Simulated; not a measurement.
# Quasiparticle gap of VAg3O4 (C2/c), part 2 of 2

Wanted: the gap of VAg3O4 (C2/c) with a many-body correction, and the time that it takes.

HSE06, then G0W0 on it, plane waves, PAW. Known limits of the many-body steps: finite bands, screening cutoff and k mesh; no spin-orbit coupling in G0W0; no spin polarisation; d shells not analysed.

So far. Step 2 (The starting point: HSE06): Over mesh and listed points the gap is 2.065 eV, from k = (-0.291, 0.291, 0.000) to k = Γ. The least direct gap found is 2.471 eV, at k = (-0.162, 0.162, 0.000). On the 4×4×2 mesh alone the same run gives 2.086 eV, so that mesh misses an edge of HSE06: 2.086 − 2.065 = +0.021 eV.

In doubt: masses and optical values from hybrid runs of this build are listed as unsure (step 3), which bears on the screening that GW takes from such a start; the elements are of a kind flagged for part-filled d or f shells, though by formal charges that shell is empty here, so the flag may not apply.

### 3. G0W0 on the 4×4×2 mesh

G0W0 replaces the xc potential by a self-energy built once from the orbitals of the start. Levels are corrected in the window of bands that the input names, at points of the mesh.

This step: G0W0 on HSE06, plane waves, PAW.

File input.yaml:

```yaml
crystal:
  lattice:
    - [5.08835, -2.48935, 0.0]
    - [5.08835, 2.48935, 0.0]
    - [-4.4278563185, 0.0, 9.2053392351]
  atoms:
    - { symbol: V, position: [0.53616, 0.46384, 0.25] }
    - { symbol: V, position: [0.46384, 0.53616, 0.75] }
    - { symbol: Ag, position: [0.21932, 0.30098, 0.40231] }
    - { symbol: Ag, position: [0.69902, 0.78068, 0.09769] }
    - { symbol: Ag, position: [0.78068, 0.69902, 0.59769] }
    - { symbol: Ag, position: [0.30098, 0.21932, 0.90231] }
    - { symbol: Ag, position: [0.0, 0.0, 0.0] }
    - { symbol: Ag, position: [0.0, 0.0, 0.5] }
    - { symbol: O, position: [0.85462, 0.38242, 0.21073] }
    - { symbol: O, position: [0.61758, 0.14538, 0.28927] }
    - { symbol: O, position: [0.14538, 0.61758, 0.78927] }
    - { symbol: O, position: [0.38242, 0.85462, 0.71073] }
    - { symbol: O, position: [0.24073, 0.57213, 0.1027] }
    - { symbol: O, position: [0.42787, 0.75927, 0.3973] }
    - { symbol: O, position: [0.75927, 0.42787, 0.8973] }
    - { symbol: O, position: [0.57213, 0.24073, 0.6027] }
kpoints:
  mp_grid: { grid: [4, 4, 2] }
hamiltonian:
  xc: hse06
scf:
  occupations: { method: fixed }
gw:
  n_empty_bands: 452
  ecut_chi: 90
  qp_bands: [v4, c4]
  qp_kpoints: band_edges
  screening: { model: contour_deformation }
```

Command:

```console
> dft run input.yaml --threads 24 --pin off --max-ram 82944MiB --backend cuda --events-out ev --progress --plain --runs-dir out --devices 1 --max-vram 78GiB
```

Numbers of over 12 decimals in the logs are rounded to 6 here.

What it wrote:

```text
GPUs: using 1 of 1 available (devices: 1).
[...]
Crystal: 16 atoms, lattice volume = 233.202 Å³
Basis set: ecut = 420 eV, 4553 PW (Γ)
Bands: 113, of which v1, the nominal top of the filled ones, is band 94 counted from 1 (93 counted from 0)
Symmetry: 4 space group operations
[...]
k-points: 14 of 32
[...]
SCF iter   1: F=—  HF=-55905.654585 eV  |F-HF|=—  |Δ(HF+E_count)|=         —  Δρ=3.55e-3  dr2=2.07e-2  ethr=1.77e-3  ⟨swp⟩=6.6  Hψ=6638  notcnv=0
[...]
SCF iter   2: F=—  HF=-55905.665446 eV  |F-HF|=—  |Δ(HF+E_count)|=   1.09e-2  Δρ=5.72e-3  dr2=9.11e-2  ethr=1.10e-5  ⟨swp⟩=4.1  Hψ=5018  notcnv=0
[...]
SCF iter   6: F=-55905.654876 eV  HF=-55905.654858 eV  |F-HF|=1.78e-5  |Δ(HF+E_count)|=   4.72e-5  Δρ=1.10e-4  dr2=9.53e-6  ethr=7.34e-8  ⟨swp⟩=3.0  Hψ=3896  notcnv=0
SCF 1 stopped early in 6 iterations: F = -55905.654876 eV  dr2 = 9.53e-6
[...]
Exchange kernel: α = 0.2500, screened, ω = 0.2079 Å⁻¹, Wigner–Seitz truncation, v(0) = 1045.6605 eV·Å³, q-mesh 4×4×2, nearest image of the exchange supercell L = 19.91 Å, pair-density grid 25×25×48, without the augmentation charges, whose exchange is taken in its separable form by FFT convolution over the k-point mesh (sized by the pseudopotential files, 30×32×64 at the most), smooth part of the exact exchange by density-matrix convolution in up to 5.87 GiB of GPU memory as planned if the GPU has room (build and FFT work areas not counted)
Frozen-core exchange: fock
[...]
hybrid outer 1: dexx = +1.273e-1 eV, tail = 4.53e-4 eV
[...]
SCF 3 converged in 6 iterations: F = -55920.386185 eV  dr2 = 1.27e-8
[...]
6    98     12.3327   -16.3191    -5.7145   -22.9373  0.7384    13.2521    13.2363  root
     7    91      7.9489   -30.8792     4.1478   -27.0066  0.7666     8.2229     8.2240  root
     7    92      8.1752   -31.8496     4.3575   -27.8276  0.7646     8.5090     8.5107  root
     7    93      8.4715   -31.0791     4.1296   -27.3061  0.7669     8.8262     8.8280  root
     7    94      8.4823   -30.8849     3.9907   -27.1952  0.7703     8.7820     8.7832  root
     7    95     11.3293   -13.5473    -3.2415   -17.3120  0.8099    11.8551    11.8525  root
     7    96     11.8436   -14.0361    -4.8668   -19.6123  0.7728    12.5604    12.5530  root
     7    97     12.2056   -15.2331    -5.4688   -21.5235  0.7490    13.0392    13.0271  root
     7    98     12.3188   -16.0213    -5.5466   -22.4395  0.7441    13.2044    13.1904  root
     8    91      7.7905   -31.2870     4.1791   -27.3961  0.7629     8.0773     8.0786  root
     8    92      8.1157   -31.6984     4.3415   -27.6950  0.7638     8.4521     8.4539  root
     8    93      8.4574   -31.3962     4.1752   -27.5751  0.7671     8.8097     8.8114  root
     8    94      8.7712   -30.9705     3.9146   -27.4157  0.7704     9.1293     9.1310  root
     8    95     11.7232   -12.6581    -4.3201   -17.5671  0.7903    12.3165    12.3121  root
     8    96     11.9241   -14.2765    -5.0025   -20.0242  0.7660    12.6780    12.6693  root
     8    97     12.2513   -15.5403    -5.5151   -21.9055  0.7474    13.1143    13.1013  root
     8    98     12.4581   -14.1351    -4.4242   -19.2515  0.7768    13.1577    13.1503  root
     9    91      7.8967   -31.7364     4.3887   -27.6948  0.7604     8.2420     8.2439  root
     9    92      8.1406   -31.4232     4.2109   -27.5396  0.7646     8.4662     8.4678  root
     9    93      8.2980   -31.2787     4.0984   -27.5254  0.7654     8.6413     8.6430  root
     9    94      8.7003   -31.2516     4.0061   -27.5953  0.7701     9.0485     9.0501  root
     9    95     11.7917   -12.7741    -3.7204   -17.0468  0.8011    12.3475    12.3440  root
     9    96     12.1022   -14.7797    -5.2975   -20.8679  0.7565    12.9034    12.8928  root
     9    97     12.2762   -14.7737    -5.2988   -20.8535  0.7550    13.0679    13.0572  root
     9    98     12.3474   -15.9714    -5.5787   -22.4307  0.7428    13.2424    13.2279  root
    10    91      7.6591   -32.0993     4.1954   -28.1831  0.7597     7.9369     7.9383  root
    10    92      8.0533   -31.7156     4.1172   -27.8966  0.7648     8.3501     8.3515  root
    10    93      8.2177   -31.3324     4.3569   -27.3424  0.7633     8.5827     8.5846  root
    10    94      8.9453   -31.1725     3.9834   -27.5644  0.7715     9.3188     9.3206  root
    10    95     11.5457   -12.7734    -4.3471   -17.7103  0.7918    12.1398    12.1355  root
    10    96     12.3779   -15.8817    -5.7104   -22.4634  0.7389    13.2640    13.2491  root
    10    97     12.6336   -16.1747    -5.5477   -22.6095  0.7357    13.5370    13.5207  root
    10    98     12.8990   -17.3346    -5.4870   -23.7612  0.7269    13.8588    13.8386  root
    11    91      7.9199   -31.2464     4.3402   -27.2435  0.7609     8.2555     8.2573  root
    11    92      7.9199   -31.2464     4.3402   -27.2435  0.7609     8.2555     8.2573  root
    11    93      8.4769   -31.0613     3.9217   -27.4921  0.7669     8.8276     8.8294  root
    11    94      8.4769   -31.0613     3.9217   -27.4921  0.7669     8.8276     8.8294  root
    11    95     12.1869   -14.2800    -4.6201   -19.6175  0.7707    12.9123    12.9043  root
    11    96     12.1869   -14.2800    -4.6201   -19.6175  0.7707    12.9123    12.9043  root
    11    97     12.5792   -16.3139    -5.5543   -22.7543  0.7375    13.4812    13.4653  root
[...]
12    95     11.5220   -13.0077    -4.9655   -18.6192  0.7783    12.1736    12.1679  root
    12    96     11.6299   -13.2659    -4.0508   -17.9500  0.7897    12.2681    12.2632  root
    12    97     12.0775   -15.7586    -5.6683   -22.2982  0.7462    12.9622    12.9488  root
    12    98     12.4039   -15.9373    -5.7328   -22.5513  0.7378    13.3002    13.2850  root
    13    91      7.9961   -31.1398     4.2630   -27.1908  0.7640     8.3086     8.3101  root
    13    92      7.9961   -31.1398     4.2630   -27.1908  0.7640     8.3086     8.3101  root
    13    93      8.5862   -31.5348     4.1275   -27.7648  0.7682     8.9420     8.9437  root
    13    94      8.5862   -31.5348     4.1275   -27.7648  0.7682     8.9420     8.9437  root
    13    95     11.9040   -13.7620    -5.1218   -19.5869  0.7684    12.6147    12.6071  root
    13    96     11.9040   -13.7620    -5.1218   -19.5869  0.7684    12.6147    12.6071  root
    13    97     12.0381   -13.1480    -3.6736   -17.4115  0.7982    12.6321    12.6279  root
    13    98     12.0381   -13.1480    -3.6736   -17.4115  0.7982    12.6321    12.6279  root
```

It took 64 s on 1 × NVIDIA GB200 (shared by 2 runs) with 24 threads of Arm Neoverse V2, shared host; peak memory 3.6 GiB.

This step gave:

* bands summed: 546
* RPA ε∞ on this mesh (eigenvalues): 4.123, 4.156, 4.518
* plane waves in the screening matrix: 451
* q-points in the mesh: 32
* G0W0 gap over the corrected points: 2.252 eV
* k of the valence top: 0.25, -0.25, 0
* k of the conduction bottom: 0, 0, 0
* starting gap on the mesh: 2.086 eV
* Z at the valence top: 0.7715
* Z at the conduction bottom: 0.8105
* least direct G0W0 gap over the corrected points: 2.800 eV

Over all 14 irreducible mesh points the G0W0 gap is 2.252 eV, from k = (0.250, -0.250, 0.000) to k = Γ. The HSE06 gap of this run on the mesh is 2.086 eV. The two states that bound the G0W0 gap lie that far apart at the start, so the correction of the gap is 2.252 − 2.086 = +0.166 eV.

Labels follow the order of the start: v1 is the top filled band, c1 the lowest empty one; levels that stay degenerate share a row, the window can cut a multiplet, doubted levels are not marked in this list, bands outside the window were not corrected, and the list may be a part of the corrected levels. The levels before and after the correction (eV, zero at the valence-band top of each column):

```csv
,conduction bottom,valence top
HSE06,2.09,0.00
G0W0,2.25,0.00
```

```csv
,level,occupation,energy (eV)
HSE06,Γ v3,2,-0.911
HSE06,Γ v2,2,-0.726
HSE06,Γ v1,2,-0.609
HSE06,Γ c1,0,2.086
HSE06,Γ c2,0,3.309
HSE06,Γ c3,0,3.462
HSE06,(0.25 -0.25 0) v3,2,-0.892
HSE06,(0.25 -0.25 0) v2,2,-0.728
HSE06,(0.25 -0.25 0) v1,2,0.000
HSE06,(0.25 -0.25 0) c1,0,2.600
HSE06,(0.25 -0.25 0) c2,0,3.433
HSE06,(0.25 -0.25 0) c3,0,3.688
G0W0,Γ v3,2,-0.999
G0W0,Γ v2,2,-0.771
G0W0,Γ v1,2,-0.672
G0W0,Γ c1,0,2.252
G0W0,Γ c2,0,3.807
G0W0,Γ c3,0,3.890
G0W0,(0.25 -0.25 0) v3,2,-0.969
G0W0,(0.25 -0.25 0) v2,2,-0.736
G0W0,(0.25 -0.25 0) v1,2,0.000
G0W0,(0.25 -0.25 0) c1,0,2.815
G0W0,(0.25 -0.25 0) c2,0,3.929
G0W0,(0.25 -0.25 0) c3,0,4.200
```

The parts of the quasiparticle energy for the two states that bound the G0W0 gap, in eV on the run's own scale (QP = start + Σx + Σc − Vxc, with Σc at the quasiparticle energy):

```csv
edge,k,band,start,Σx,Σc,Vxc,Z,QP
valence top,"(0.250, -0.250, 0.000)",94,8.945,−31.172,3.983,−27.564,0.771,9.321
conduction bottom,Γ,95,11.032,−14.736,−2.838,−18.114,0.810,11.572
```

For a hybrid start, Vxc holds its share of exact exchange.

### 4. Side by side

Each gap is the least one over the points named; times are wall times on shared hosts, not benchmarks. A G0W0 time includes the run's own self-consistent start. Runs with listed points see these and the mesh alone, so an edge that moves elsewhere is missed.

```csv
level,mesh,"files, cutoff","bands summed, screening",points,gap (eV),valence top,conduction bottom,least direct gap (eV),time
HSE06,4×4×2,"soft_2 PAW, 420 eV",-,mesh and listed points,2.065,"(-0.291, 0.291, 0.000)",Γ,2.471,19 s
G0W0@HSE06,4×4×2,"soft_2 PAW, 420 eV","546, 90 eV",all 14 irreducible mesh points,2.252,"(0.250, -0.250, 0.000)",Γ,2.800,64 s
```

### 5. Outcome

```
HSE06 gap over mesh and listed points              : 2.065 eV, from k = (-0.291, 0.291, 0.000) to k = Γ
G0W0@HSE06 gap over all 14 irreducible mesh points : 2.252 eV, from k = (0.250, -0.250, 0.000) to k = Γ
GW settings                                        : 4×4×2 mesh, 452 empty bands, screening to 90 eV
known limits                                       : finite bands, screening cutoff and k mesh; no spin-orbit coupling in G0W0; no spin polarisation; d shells not analysed
```

In words: Over all 14 irreducible mesh points the G0W0 gap is 2.252 eV, from k = (0.250, -0.250, 0.000) to k = Γ. The HSE06 gap of this run on the mesh is 2.086 eV. The two states that bound the G0W0 gap lie that far apart at the start, so the correction of the gap is 2.252 − 2.086 = +0.166 eV. The valence state moves by 9.321 − 8.945 = +0.376 eV and the conduction state by 11.572 − 11.032 = +0.540 eV, on the run's own scale; how far single levels stand from their limit in bands is not shown. Over mesh and listed points, HSE06 puts the valence top at k = (-0.291, 0.291, 0.000), where no G0W0 correction was computed. The G0W0 gap over the whole zone is therefore not known from this run; at its settings it can only be equal to or under the 2.252 eV found, and no correction is carried over from another point. For the start itself the gap is 2.065 eV over mesh and listed points and 2.086 eV on the mesh of the G0W0 run. No second run with other bands and screening cutoff is shown, so the distance to the basis limit is not known. On another start, G0W0@LDA runs of this series (4×4×2 mesh, soft_2 PAW; not shown as steps) give 1.599 eV with 253 bands and 45 eV, 1.624 eV with 546 bands and 90 eV and 1.682 eV with 1066 bands and 150 eV. G0W0 on other starts in this series, not shown as steps and not all at these settings: 1.624 eV on LDA (4×4×2, soft_2 PAW, 546 bands, 90 eV) and 2.462 eV on PBE0 (4×4×2, soft_2 PAW, 546 bands, 90 eV). Two runs of this series at another level, not shown as steps, test spin-orbit coupling. LDA+SOC against LDA: 0.806 − 0.815 = −0.009 eV, with the same mesh, set of files (read in its fully relativistic form for the spin-orbit run) and cutoff, and both edges at the same k points. The spin-orbit run sees mesh and listed points alone, so its gap is an upper bound: the coupling can move an edge off these points, and the change over the zone, its sign included where it is small, is not known. What spin-orbit coupling does to the G0W0 levels was not computed, so no sum with the G0W0 gap is formed. The G0W0 runs are scalar-relativistic. The runs have no spin polarisation, and the cell holds V; whether a magnetic state lies lower is not shown here. One-shot GW is known to converge slowly in bands for compounds with shallow d shells. The cell holds Ag; the filling of the d shell and its place against the gap were not analysed here. Where d states form a band edge, one-shot GW is known to depend on its start; the orbital character of the edges was not analysed here. No pair of G0W0 runs that differ in the mesh alone is shown (4×4×2 is a supercell whose nearest images lie 20 Å apart), so the error from the mesh is not known here. G0W0 is shown with one set of atomic data (soft_2 PAW), so the error from the files is not known here.

[Paths, hosts, dates, memory and timing lines, banners, echoed tables and standing remarks are left out of the program output.]

[Logs are printed without paths, hosts, clocks, repeated set-up lines and the standing remarks that a program may print on its own settings, such as how far it seeks lower states.]

[Runs of the session that timed out or met a known fault of the program may be left out.]

[Cells called generated may have been cut or substituted from an entry of the Crystallography Open Database or the Materials Project.]

[Hosts, paths, dates, database ids (printed as entryN), source tags and the programs' standing remarks are cut or masked in the printed files.]

[Where an RPA ε∞ is given, it is that of the G0W0 mesh and is not shown converged in it. Names of k-points follow the symmetry that the program found, which can be lower than the space group named. Band edges on a path are those of the sampled points; other points can move an edge, and change direct to indirect where valleys lie close.]

[Hybrid gaps are those of their k-mesh and are not shown converged in it.]
